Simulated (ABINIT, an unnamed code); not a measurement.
# Ho (P6_3/mmc): electron-phonon coupling, part 6 of 6

How strong is the electron-phonon coupling in Ho (P6_3/mmc)?

ABINIT 10.8.3; DFT PBEsol, scalar-relativistic, plane waves, PseudoDojo norm-conserving, 4f in core pseudopotentials (the lanthanide files made for PBE).

So far, electron-phonon coupling constant: step 10 (coupling on the Fermi surface) 0.974; step 11 (integration Gaussian, broadening 0.005 Ha) 0.764; step 12 (integration Gaussian, broadening 0.01 Ha) 0.580. Also logarithmic mean frequency weighted by the coupling (K): step 10 103; step 11 102; step 12 102.

## 14. A second program

A second program on the same cell, potentials, cutoff and meshes tests the implementation of the phonon response, not its convergence. Its couplings are summed in its own way.

This step: DFT PBEsol, scalar-relativistic, plane waves, norm-conserving pseudopotentials, 4f in core (unnamed code).

Contents of input.yaml:

```yaml
crystal:
  lattice:
    - [3.517579182, 0.0, 0.0]
    - [-1.758789591, 3.0463129315, 0.0]
    - [0.0, 0.0, 5.5043393937]
  atoms:
    - { symbol: Ho, position: [0.3333333333, 0.6666666667, 0.25] }
    - { symbol: Ho, position: [0.6666666667, 0.3333333333, 0.75] }
kpoints:
  mp_grid: { grid: [9, 9, 6] }
hamiltonian:
  xc: pbesol
  pseudopotentials:
    kind: nc
    paw: { Ho: "pseudopotentials/pbe/nc/lanthanide_3plus/Ho.nc.paw" }
    accuracy: standard
scf:
  occupations: { method: gaussian, width: 0.27211 }
output:
  eigenvalues: true
basis:
  ecutwfc: 571.439
phonons:
  method: dfpt
  qmesh: [3, 3, 2]
  temperatures: { t_max: 1000, t_step: 50 }
  qpath:
    path:
      - [[0.0, 0.0, 0.0], [0.5, 0.0, 0.0], [0.33333333, 0.33333333, 0.0], [0.0, 0.0, 0.0], [0.0, 0.0, 0.5], [0.5, 0.0, 0.5], [0.33333333, 0.33333333, 0.5], [0.0, 0.0, 0.5]]
      - [[0.5, 0.0, 0.5], [0.5, 0.0, 0.0]]
      - [[0.33333333, 0.33333333, 0.5], [0.33333333, 0.33333333, 0.0]]
    npoints: 10
  electrical_resistivity: { temperatures: [77, 300], mesh: [18, 18, 12] }
```

The run is started by

```sh
$ dft run input.yaml --threads 4 --pin off --max-ram 16384MiB --backend cpu --events-out ev --progress --plain --runs-dir out
```

Numbers of over 12 decimals in the logs are rounded to 6 here.

The log of the run:

```text
Warning: basis.ecutwfc = 571.439 eV is below the records' recommended 680.284656 eV, and the density's cutoff is lower with it unless basis.ecutrho_ratio is high enough to keep the records' density cutoff: compare with a run at a higher cutoff
Warning: <dir> the record states the generating functional pbe (its physics header spells it `PBE`), which answers neither for hamiltonian.xc's functional nor for the pbesol family's — results may be inconsistent (PPs are generated against a specific XC)
Engine: dft, x86_64-unknown-linux-gnu
Pseudopotentials: kind: nc
Pseudopotential: Ho, nc, valence charge 11, recommended cutoff 680.284656 eV (normal), <dir>
Functional definition: PBEsol
  exchange = pbesol_x
  correlation = pbesol_c
Crystal: 2 atoms, lattice volume = 58.983 Å³
Basis set: ecut = 571.439 eV, 1797 PW (Γ), exchange–correlation on 60×60×96 points (8 copies of the dense FFT grid, shifted against one another)
Bands: 15, of which v1, the nominal top of the filled ones, is band 11 counted from 1 (10 counted from 0)
Symmetry: 24 space group operations
k-points: 48 of 486
Non-local potential: Ho, projectors of the file, l = 0: 2, l = 1: 2, l = 2: 2, l = 3: 1
Initial density: superposition of atomic densities (chi_scale 0.1, normalization cell)
Initial wavefunctions: pseudopotential atomic-orbital guess
Functional: x = pbesol(κ = 0.804, μ = 0.123457), c = pbesol(β = 0.046)
SCF iter   1: F=—  HF=-2397.373384 eV  |F-HF|=—  |Δ(HF+E_count)|=         —  Δρ=1.46e-2  dr2=1.74e-1  ethr=3.10e-3  ⟨swp⟩=4.9  Hψ=3150  notcnv=0
preconditioner: auto → Kerker (q_TF=auto, 2.315 Å⁻¹)  [metal: Δε(μ)=0.027 eV  Ē_g=3.002 eV  σ=0.272 eV  W_gap=0.06  n_scr=10 (ndim 8)  ℏωp=11.8 eV  f_vac=0.000  D(μ)=3.26/eV (n_scr^D=34)]
SCF iter   2: F=—  HF=-2397.327850 eV  |F-HF|=—  |Δ(HF+E_count)|=   4.55e-2  Δρ=8.95e-3  dr2=6.98e-2  ethr=7.91e-4  ⟨swp⟩=2.0  Hψ=1339  notcnv=0
SCF iter   3: F=—  HF=-2397.304746 eV  |F-HF|=—  |Δ(HF+E_count)|=   2.31e-2  Δρ=1.45e-3  dr2=8.22e-4  ethr=3.17e-4  ⟨swp⟩=2.6  Hψ=1302  notcnv=0
SCF iter   4: F=—  HF=-2397.304461 eV  |F-HF|=—  |Δ(HF+E_count)|=   2.85e-4  Δρ=1.57e-4  dr2=1.66e-5  ethr=3.74e-6  ⟨swp⟩=2.5  Hψ=1270  notcnv=0
SCF iter   5: F=—  HF=-2397.304460 eV  |F-HF|=—  |Δ(HF+E_count)|=   6.02e-7  Δρ=3.36e-5  dr2=4.16e-7  ethr=7.54e-8  ⟨swp⟩=2.5  Hψ=1286  notcnv=0
SCF iter   6: F=—  HF=-2397.304460 eV  |F-HF|=—  |Δ(HF+E_count)|=   1.85e-7  Δρ=9.43e-6  dr2=3.79e-8  ethr=1.89e-9  ⟨swp⟩=2.5  Hψ=1348  notcnv=0
SCF iter   7: F=—  HF=-2397.304460 eV  |F-HF|=—  |Δ(HF+E_count)|=   1.66e-8  Δρ=7.80e-7  dr2=3.18e-10  ethr=1.72e-10  ⟨swp⟩=2.3  Hψ=1270  notcnv=0
SCF iter   8: F=-2397.304460 eV  HF=-2397.304460 eV  |F-HF|=0.00e0  |Δ(HF+E_count)|=  1.86e-10  Δρ=7.81e-8  dr2=2.74e-12  ethr=1.00e-12  ⟨swp⟩=7.1  Hψ=5317  notcnv=0
SCF 1 converged in 8 iterations: F = -2397.304460 eV  dr2 = 2.74e-12
NSCF: frozen V_eff on 48 k-points
WARN: eigensolver did not converge in 2 slots of this pass, the one above among them; of largest residual over every band (k=4): 1 band(s) unlocked (lowest unlocked band 14, counted from 0; max residual 4.69e-6 eV among the unlocked bands, 4.69e-6 eV over every band); of lowest unlocked band (k=4): band 14
NSCF: frozen V_eff on 100 k-points
DFPT response loops at q = (0, 0, 0) (fractional): preconditioner auto → Kerker (q_TF=auto, 2.315 Å⁻¹) (partly filled bands, converged f_vac=0.000); β = 1.00, the filter's whole step (`scf.mixing.beta` (0.50) is not read by the response loops under this deck's `scf.mixing.preconditioner`; to damp them name `kerker` or `kerker_dos`, under which they read `scf.mixing.beta`, and type it under 1.00, their step now; both keys bind the ground state too); Broyden in place of MSR1
NSCF: frozen V_eff on 200 k-points
DFPT response loops at q = (0, 0, -0.5) (fractional): mixed as the last ones told, above
NSCF: frozen V_eff on 360 k-points
DFPT response loops at q = (0, 0.333333, 0) (fractional): mixed as the last ones told, above
NSCF: frozen V_eff on 360 k-points
DFPT response loops at q = (0, 0.333333, -0.5) (fractional): mixed as the last ones told, above
NSCF: frozen V_eff on 360 k-points
DFPT response loops at q = (0.333333, 0.333333, 0) (fractional): mixed as the last ones told, above
NSCF: frozen V_eff on 360 k-points
DFPT response loops at q = (0.333333, 0.333333, -0.5) (fractional): mixed as the last ones told, above
SCF iter   1: F=—  HF=-2397.373384 eV  |F-HF|=—  |Δ(HF+E_count)|=         —  Δρ=1.46e-2  dr2=1.74e-1  ethr=3.10e-3  ⟨swp⟩=4.9  Hψ=3150  notcnv=0
SCF iter   2: F=—  HF=-2397.327850 eV  |F-HF|=—  |Δ(HF+E_count)|=   4.55e-2  Δρ=8.95e-3  dr2=6.98e-2  ethr=7.91e-4  ⟨swp⟩=2.0  Hψ=1339  notcnv=0
SCF iter   3: F=—  HF=-2397.304746 eV  |F-HF|=—  |Δ(HF+E_count)|=   2.31e-2  Δρ=1.45e-3  dr2=8.22e-4  ethr=3.17e-4  ⟨swp⟩=2.6  Hψ=1302  notcnv=0
SCF iter   4: F=—  HF=-2397.304461 eV  |F-HF|=—  |Δ(HF+E_count)|=   2.85e-4  Δρ=1.57e-4  dr2=1.66e-5  ethr=3.74e-6  ⟨swp⟩=2.5  Hψ=1270  notcnv=0
SCF iter   5: F=—  HF=-2397.304460 eV  |F-HF|=—  |Δ(HF+E_count)|=   6.02e-7  Δρ=3.36e-5  dr2=4.16e-7  ethr=7.54e-8  ⟨swp⟩=2.5  Hψ=1286  notcnv=0
SCF iter   6: F=—  HF=-2397.304460 eV  |F-HF|=—  |Δ(HF+E_count)|=   1.85e-7  Δρ=9.43e-6  dr2=3.79e-8  ethr=1.89e-9  ⟨swp⟩=2.5  Hψ=1348  notcnv=0
SCF iter   7: F=—  HF=-2397.304460 eV  |F-HF|=—  |Δ(HF+E_count)|=   1.66e-8  Δρ=7.80e-7  dr2=3.18e-10  ethr=1.72e-10  ⟨swp⟩=2.3  Hψ=1270  notcnv=0
SCF iter   8: F=-2397.304460 eV  HF=-2397.304460 eV  |F-HF|=9.09e-13  |Δ(HF+E_count)|=  1.86e-10  Δρ=7.79e-8  dr2=2.74e-12  ethr=1.00e-12  ⟨swp⟩=2.5  Hψ=2870  notcnv=0
SCF 2 converged in 8 iterations: F = -2397.304460 eV  dr2 = 2.74e-12
NSCF: frozen V_eff on 48 k-points
NSCF: frozen V_eff on 48 k-points
[...]
SCF converged after 8 iterations
Free energy (F): -2397.304460 eV
Harris-Foulkes:  -2397.304460 eV  (|F-HF|=0.00e0)
Internal energy: -2397.182410 eV  (E = F + TS)
E sigma→0 (E₀):  -2397.243435 eV
Entropy (-TS):   -0.122051 eV (-61.025 meV/atom)
Fermi energy:    10.747684 eV
--- Per-component energies (eV) ---
  E_band       = -251.907423
  E_kinetic    = 590.379403
  E_local      = -1116.525702  (includes V_loc(G=0)·N_el)
  E_nonlocal   = 28.526875
  E_hartree    = 326.215612
  E_xc         = -597.427683
  E_vxc        = -406.719220  (∫ρ·V_xc dr)
  E_ewald      = -1628.350914
  E_smearing   = -0.122051  (= −TS)
  E_closure    = 0.000000  (closes the sum)
  Σ components = -2397.304460   (vs F -2397.304460, Δ=0.00e0)
--- Band table (eV; the first three rows and the last of 48) ---
  k-point 0: bands = [... 7 lower, -12.5914, 5.3501, 8.4351, 12.1224, 12.6569, 12.6569, 13.0599, 13.4171]
  k-point 1: bands = [... 7 lower, -12.6448, 5.5690, 8.3229, 11.8645, 12.5417, 12.5417, 12.8487, 13.2268]
  k-point 2: bands = [... 7 lower, -12.6679, 6.1806, 7.8606, 11.5955, 12.3330, 12.4498, 12.4498, 12.8539]
  k-point 47: bands = [... 7 lower, -12.7311, 10.1143, 10.1143, 10.3270, 10.3270, 11.3703, 11.3703, 13.8897]
--- Phonons (Γ-DFPT): 2 representative perturbations + reference (Σ response iterations 8) ---
  ASR residual: 4.077e-5 → 0.000e0 eV/Å²; symmetrization residual: 5.684e-14 eV/Å²
  ASR residual per site (eV/Å²): 4.08e-5 4.08e-5
  Γ frequencies (cm⁻¹): 0.00 0.00 0.00 64.81 64.81 113.03
--- Phonons (arbitrary-q DFPT): 6 irreducible q on the 3×3×2 mesh ---
  q = [0.0000, 0.0000, 0.0000] (star 1, of the zone-centre solve; hermiticity 2.93e-14, symmetrization 1.49e-14): -0.00 0.00 0.00 64.81 64.81 113.03
  q = [0.0000, 0.0000, -0.5000] (star 1, 2 solved perturbations in 148 linear systems a pass and spin channel, the states on 100 of 486 k-point pairs; hermiticity 6.49e-14, symmetrization 6.13e-14): 47.60 47.60 47.60 47.60 84.04 84.04
  q = [0.0000, 0.3333, 0.0000] (star 6, 3 solved perturbations on 180 of 486 k-point pairs; hermiticity 1.57e-8, symmetrization 4.91e-14): 50.74 54.25 86.55 90.10 95.94 109.34
  q = [0.0000, 0.3333, -0.5000] (star 6, 3 solved perturbations on 180 of 486 k-point pairs; hermiticity 1.18e-8, symmetrization 3.90e-14): 66.08 66.08 70.61 70.61 103.63 103.63
  q = [0.3333, 0.3333, 0.0000] (star 2, 2 solved perturbations in 256 linear systems a pass and spin channel, the states on 180 of 486 k-point pairs; hermiticity 4.41e-10, symmetrization 4.41e-10): 80.48 80.48 81.77 81.77 96.49 105.70
  q = [0.3333, 0.3333, -0.5000] (star 2, 2 solved perturbations in 256 linear systems a pass and spin channel, the states on 180 of 486 k-point pairs; hermiticity 4.66e-9, symmetrization 1.19e-12): 47.29 47.29 99.14 99.14 104.95 104.95
  sum rule: each row above includes the acoustic sum rule's correction from the zone centre's row sums; it moved no ω² by more than (0.26 cm⁻¹)²
  mesh force constants: q→R imaginary residual 1.42e-16; ASR residual 4.077e-5 → 0.000e0 eV/Å²; symmetrization residual 5.329e-15 eV/Å²
  interpolated dispersion: 93 rows × 6 modes
  density of states and harmonic sums: on the 21×21×12 q-mesh, interpolated from the force constants of a 3×3×2 supercell (no non-analytic term)
  largest difference from the sums on the solved wave vectors: F 4.69e-2 eV, S 6.12e-5 and C_V 1.43e-5 eV/K
  zero-point energy: 0.029391 eV/cell   skipped modes (ω ≤ 0): 3   left out of the sums: 9.45e-5 of the cell's modes: C_V's classical limit lies that fraction below 3 k_B per atom; for a crystal, a wire or a layer, F and S can be off by more, and a phonons.interpolated_qmesh denser along its periods is the remedy for the sampling
--- Electrical resistivity: potentials and phonons of a 3×3×2 supercell ---
  scattering by harmonic phonons alone, with no dipole-dipole term; scattering by other electrons, impurities, surfaces and spin disorder is left out, and so is spin–orbit coupling
  the resistivity is that of a variational response, whose dependence on the energy is improved iteratively
  at the Fermi level of each mesh (of a tensor a third of its trace):
           mesh   spin    states/(eV spin)  plasma energy (eV)         λ      λ_tr    ħω_log (meV)
       18×18×12                     1.7607              4.5167    0.7875    0.8519           8.382
          9×9×6                     1.7149              4.2917    0.7621    0.8395           8.497
  resistivity on the deck's mesh, µΩ·cm:
     T (K)       trace/3  mesh converged            xx            yy            zz    lowest order   relaxation time
     77.00      1.1876e1              no      1.4319e1      1.4319e1      6.9913e0        1.2363e1          1.1475e1
    300.00      5.4232e1              no      6.5196e1      6.5196e1      3.2305e1        5.5970e1          5.2347e1
  mean free path at 77 K (of a tensor a third of its trace): 9.71 nm by what each carries, 8.65 by the Fermi surface alone
  Hall coefficient in a weak field at 77 K (a third of the trace): -1.166e-10 m³/C (as a tensor it moves by 14.2 % between the two finest meshes); by each state's relaxation time: -1.123e-10 m³/C; by a constant relaxation time: -9.534e-11 m³/C
  mean free path at 300 K (of a tensor a third of its trace): 2.11 nm by what each carries, 1.89 by the Fermi surface alone
  Hall coefficient in a weak field at 300 K (a third of the trace): -1.123e-10 m³/C (as a tensor it moves by 14.4 % between the two finest meshes); by each state's relaxation time: -1.086e-10 m³/C; by a constant relaxation time: -9.530e-11 m³/C
  the resistivity times a path that all electrons share, by the Fermi surface of the deck's mesh alone (a third of the trace): 1.033e-15 Ω·m²
  not converged in the mesh (λ; λ_tr; the resistivity at 77 K by 8.26 %; the resistivity at 300 K by 9.69 %): between neighbouring meshes, the two finest first, λ moves by 3.22 %, λ_tr by 2.56 % and the resistivity by up to 9.69 %; an estimate, no bound, puts it up to 3.0e-7 % above the Boltzmann equation's exact value after up to 4 iterations (at most 30 are made, fewer where the estimate is under 1.0e-6 % of each spin channel's own resistivity)
  vibrations of 18 cells: unjudged by the run; compare a larger repeat
  the changes of the potential over all sites missed a rigid shift's by 0.00 % (the site terms' by 0.00 %)
  at the force constants' own smearing the fine mesh and the k-points of their solves give squared frequencies that differ by 1.5 % of the larger at the most, at (0, 0, -0.5)
```

The job ended after 2.2 min (4 threads of Intel Xeon 6975P-C (Granite Rapids), shared host; peak memory 2.4 GiB; 8.2 min of CPU time).

Numbers from this step:

```
sum-rule residual before enforcement                               : 4.08e-5 eV/Å²
mean frequency                                                     : 79 cm⁻¹
Debye temperature (second moment)                                  : 152 K
logarithmic mean frequency                                         : 75.6 cm⁻¹
electron-phonon coupling constant                                  : 0.7875
logarithmic mean frequency weighted by the coupling                : 97.3 K
lowest optical zone-centre mode                                    : 64.81 cm⁻¹
lowest mode on the q mesh (acoustic ones at the zone centre apart) : 47.29 cm⁻¹
zero-point energy per atom                                         : 14.7 meV
heat capacity at 300 K                                             : 24.62 J/(mol atoms K)
vibrational entropy at 300 K                                       : 50.40 J/(mol atoms K)
```

The alpha^2 F has structure finer than the step of the table below, so its rows give means over 0.25 meV, whole bins alone (the curve runs from 0.027 to 14.0 meV). Peaks (meV: height): 6.723: 0.635, 10.126: 0.475, 12.595: 0.680, 13.199: 0.897.

Alpha^2 F against phonon energy; means over each step:

```csv
phonon energy (meV),alpha^2 F
0.75,6.5e-5
1.00,1.7e-4
1.25,5.1e-4
1.50,0.00130
1.75,0.00233
2.00,0.00352
2.25,0.00514
2.50,0.00685
2.75,0.00903
3.00,0.0115
3.25,0.0141
3.50,0.0176
3.75,0.0219
4.00,0.0267
4.25,0.0325
4.50,0.0396
4.75,0.0477
5.00,0.0574
5.25,0.0687
5.50,0.0830
5.75,0.102
6.00,0.209
6.25,0.407
6.50,0.608
6.75,0.623
7.00,0.610
7.25,0.532
7.50,0.497
7.75,0.472
8.00,0.455
8.25,0.421
8.50,0.344
8.75,0.306
9.00,0.344
9.25,0.378
9.50,0.393
9.75,0.394
10.00,0.439
10.25,0.432
10.50,0.353
10.75,0.333
11.00,0.335
11.25,0.352
11.50,0.332
11.75,0.333
12.00,0.336
12.25,0.323
12.50,0.453
12.75,0.536
13.00,0.581
13.25,0.733
13.50,0.288
13.75,0.102
```

## 15. Side by side: ABINIT PseudoDojo and the unnamed code, PseudoDojo

Worked out from the results:

| Item | Value |
| --- | --- |
| root-mean-square difference | 0.01 cm⁻¹ |
| largest difference | 0.02 cm⁻¹ |
| root-mean-square difference on the path | 0.5 cm⁻¹ |
| largest difference on the path | 2.1 cm⁻¹ |

The two runs side by side. Further quantities:

```csv
quantity,ABINIT PseudoDojo,"unnamed code, PseudoDojo"
λ,0.9744,0.788
ω_log (K),102.9,97.3
```

At the solved wavevectors the largest difference (acoustic modes at Γ apart) is 0.02 % of the highest mode; λ differs by 24 %.

## 16. Outcome

```yaml
space_group_after_relaxation: P6_3/mmc
volume_per_atom: 29.5 Å³
highest_optical_zone_centre_mode_no_lo_to_term: 113.0 cm⁻¹
lowest_optical_zone_centre_mode: 64.8 cm⁻¹
q_mesh: 3×3×2
lowest_mode_on_the_q_mesh_acoustic_ones_at_the_zone_centre_apart: 47.3 cm⁻¹
zero_point_energy_per_atom: 14.6 meV
heat_capacity_at_300_k: 24.6 J/(mol atoms K)
vibrational_entropy_at_300_k: 50.5 J/(mol atoms K)
electron_phonon_coupling_constant: 0.974
logarithmic_mean_frequency_weighted_by_the_coupling: 102.9 K
density_of_states_at_the_fermi_level: 3.64 states/eV/cell
imaginary_modes_on_the_q_mesh: none
largest_difference_from_dft_pseudodojo: 0.02 cm⁻¹
```

What this shows: These meshes don't fix the electron-phonon coupling of Ho (P6_3/mmc): λ on the q mesh runs from 0.58 to 0.97 with the way of summing. Ho (P6_3/mmc) is dynamically stable on the 3×3×2 mesh; its spectrum reaches 114 cm⁻¹. At the PBEsol level the optical modes of Ho (P6_3/mmc) at the zone centre run from 65 to 113 cm⁻¹. Along axes with an odd number of divisions the mesh misses the zone-boundary points at one half, where instabilities often lie; those are only interpolated. The base run prints -0.54 GPa, mostly the error of a finite basis; the relaxation, with a smoothed and higher cutoff, had brought the cell to rest. λ is 0.97 by tetrahedra on the dense mesh and 0.79 by the unnamed code's sums without a broadening; neither is converged in the meshes. ABINIT PseudoDojo and the unnamed code, PseudoDojo agree to 0.02 cm⁻¹ (0.02 % of the highest mode compared) on all solved modes but the acoustic ones at Γ. These are harmonic frequencies at zero temperature: anharmonic shifts and linewidths and thermal expansion are left out. Spin-orbit coupling is left out, which can matter for the heavy elements here. In a metal the frequencies hang on the k mesh and the smearing, most of all near Kohn anomalies. The 4f electrons are frozen in the core as for a trivalent ion, in files made for PBE, so their moments and any magnetic order are left out. The unnamed code warns that the cutoff lies 16 % under the one recommended for these files; agreement at one cutoff is not convergence. The relaxed cell is 5 % smaller in volume than the measured one, and all results belong to that cell.

[Host names and launcher messages were left out of these logs when they were recorded.]

[Logs are printed without paths, hosts, clocks, repeated set-up lines and the standing remarks that a program may print on its own settings, such as how far it seeks lower states.]

[Hosts, paths, dates, database ids (printed as entryN), source tags and the programs' standing remarks are cut or masked in the printed files.]
